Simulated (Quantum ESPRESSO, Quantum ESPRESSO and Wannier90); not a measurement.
**MnIr: intrinsic Hall effects**

Wanted: a Wannier model of MnIr with spin–orbit coupling, checked against the run, and its Hall response.

Main program and level: Quantum ESPRESSO and Wannier90; PBE, plane waves, spinors with spin–orbit coupling; Wannier interpolation.

## 1. The starting structure

It takes space group P4/mmm (No. 123, tetragonal). The conventional cell has a = 2.726 Å, b = 2.726 Å, c = 3.643 Å, α = 90.00°, β = 90.00°, γ = 90.00°. Mn has 8 Ir at 2.65 Å and 4 Mn at 2.73 Å nearest. Nearest to Ir lie 8 Mn at 2.65 Å and 4 Ir at 2.73 Å. Farther neighbours are not listed.

The cell is taken from the Crystallography Open Database. 

## 2. SCF on spinors

Without spin–orbit coupling the anomalous Hall conductivity of a collinear magnet vanishes, so the run uses two-component states. It also sets the energy scale for the windows of the Wannier step. With the coupling on, the direction of the moments lowers the symmetry and decides which components may be finite.

Starting order: parallel moments, majority spin along (0.00, 0.00, 1.00).

scf.in

```
&control
  calculation = 'scf', prefix = 'w', outdir = './tmp', pseudo_dir = './pseudo'
/
&system
  ibrav = 0, nat = 2, ntyp = 2
  ecutwfc = 82
  occupations = 'smearing', smearing = 'fd', degauss = 0.003675
  nbnd = 55
  noncolin = .true., lspinorb = .true.
  starting_magnetization(1) = 0.350, angle1(1) = 0.0000, angle2(1) = 0.0000
/
&electrons
  conv_thr = 1e-09, mixing_beta = 0.4, mixing_mode = 'plain', electron_maxstep = 100
/
CELL_PARAMETERS angstrom
 2.72589664 0.00000000 0.00000000
 0.00000000 2.72589664 0.00000000
 0.00000000 0.00000000 3.64300000
ATOMIC_SPECIES
 Mn 1.0 Mn.upf
 Ir 1.0 Ir.upf
ATOMIC_POSITIONS crystal
 Mn 0.50000000 0.50000000 0.50000000
 Ir 0.00000000 0.00000000 0.00000000
K_POINTS automatic
 8 8 6 0 0 0
```

Command:

```sh
$ OMP_NUM_THREADS=1 mpirun -n 4 pw.x -nk 4 -in scf.in > scf.out
```

What it wrote:

```text
[excerpt: banner, timings and solver notes left out]
Program PWSCF v.7.5 starts
     bravais-lattice index     =            0
     lattice parameter (alat)  =       5.1512  a.u.
     unit-cell volume          =     182.6731 (a.u.)^3
     number of atoms/cell      =            2
     number of atomic types    =            2
     number of electrons       =        32.00
     number of Kohn-Sham states=           55
     kinetic-energy cutoff     =      82.0000  Ry
     charge density cutoff     =     328.0000  Ry
     scf convergence threshold =      1.0E-09
     mixing beta               =       0.4000
     number of iterations used =            8  plain     mixing
     Exchange-correlation= PBE
                           (   1   4   3   4   0   0   0)
     Noncollinear calculation with spin-orbit
     celldm(1)=   5.151198  celldm(2)=   0.000000  celldm(3)=   0.000000
     celldm(4)=   0.000000  celldm(5)=   0.000000  celldm(6)=   0.000000
     crystal axes: (cart. coord. in units of alat)
               a(1) = (   1.000000   0.000000   0.000000 )
               a(2) = (   0.000000   1.000000   0.000000 )
               a(3) = (   0.000000   0.000000   1.336441 )
     reciprocal axes: (cart. coord. in units 2 pi/alat)
               b(1) = (  1.000000  0.000000  0.000000 )
[... cut ...]
     estimated scf accuracy    <       0.00000004 Ry
     total magnetization       =    -0.00     0.00     2.77 Bohr mag/cell
     absolute magnetization    =     3.12 Bohr mag/cell
     iteration #100     ecut=    82.00 Ry     beta= 0.40
     total energy              =    -448.54359917 Ry
     estimated scf accuracy    <       0.00000004 Ry
     total magnetization       =     0.00     0.00     2.77 Bohr mag/cell
     absolute magnetization    =     3.12 Bohr mag/cell
     End of self-consistent calculation
     convergence NOT achieved after 100 iterations: stopping
     XML data file, charge density
     Called by init_run:
     Called by electrons:
     Called by c_bands:
     Called by *egterg:
     Called by h_psi:
                                        0.00s GPU  (    6451 calls)
     General routines
     Parallel routines
=------------------------------------------------------------------------------=
   JOB DONE.
=------------------------------------------------------------------------------=
=------------------------------------------------------------------------------=
   JOB DONE.
=------------------------------------------------------------------------------=
```

Wall time 6.3 min (4 MPI ranks of Intel Xeon Platinum 8559C (Emerald Rapids), shared host).

The run stopped without converging, so none of its numbers is a property of the system.

## 3. Summary of results

```json
{
 "Hall conductivities": "none obtained"
}
```

What this shows: The self-consistent run didn't converge, so no Wannier model was built.

[Logs and program files are shortened in this print: banners, set-up blocks, solver, clock and traceback lines can be left out without a mark of their own.]

[Logs are printed without paths, hosts, clocks, repeated set-up lines and the standing remarks that a program may print on its own settings, such as how far it seeks lower states.]

[Hosts, paths, dates, database ids (printed as entryN), source tags and the programs' standing remarks are cut or masked in the printed files.]

[Where a cell is said to come from a database of computed structures, the database is the Materials Project.]

[Lattice constants of own cells that a recipe calls measured were typed without a cited source.]
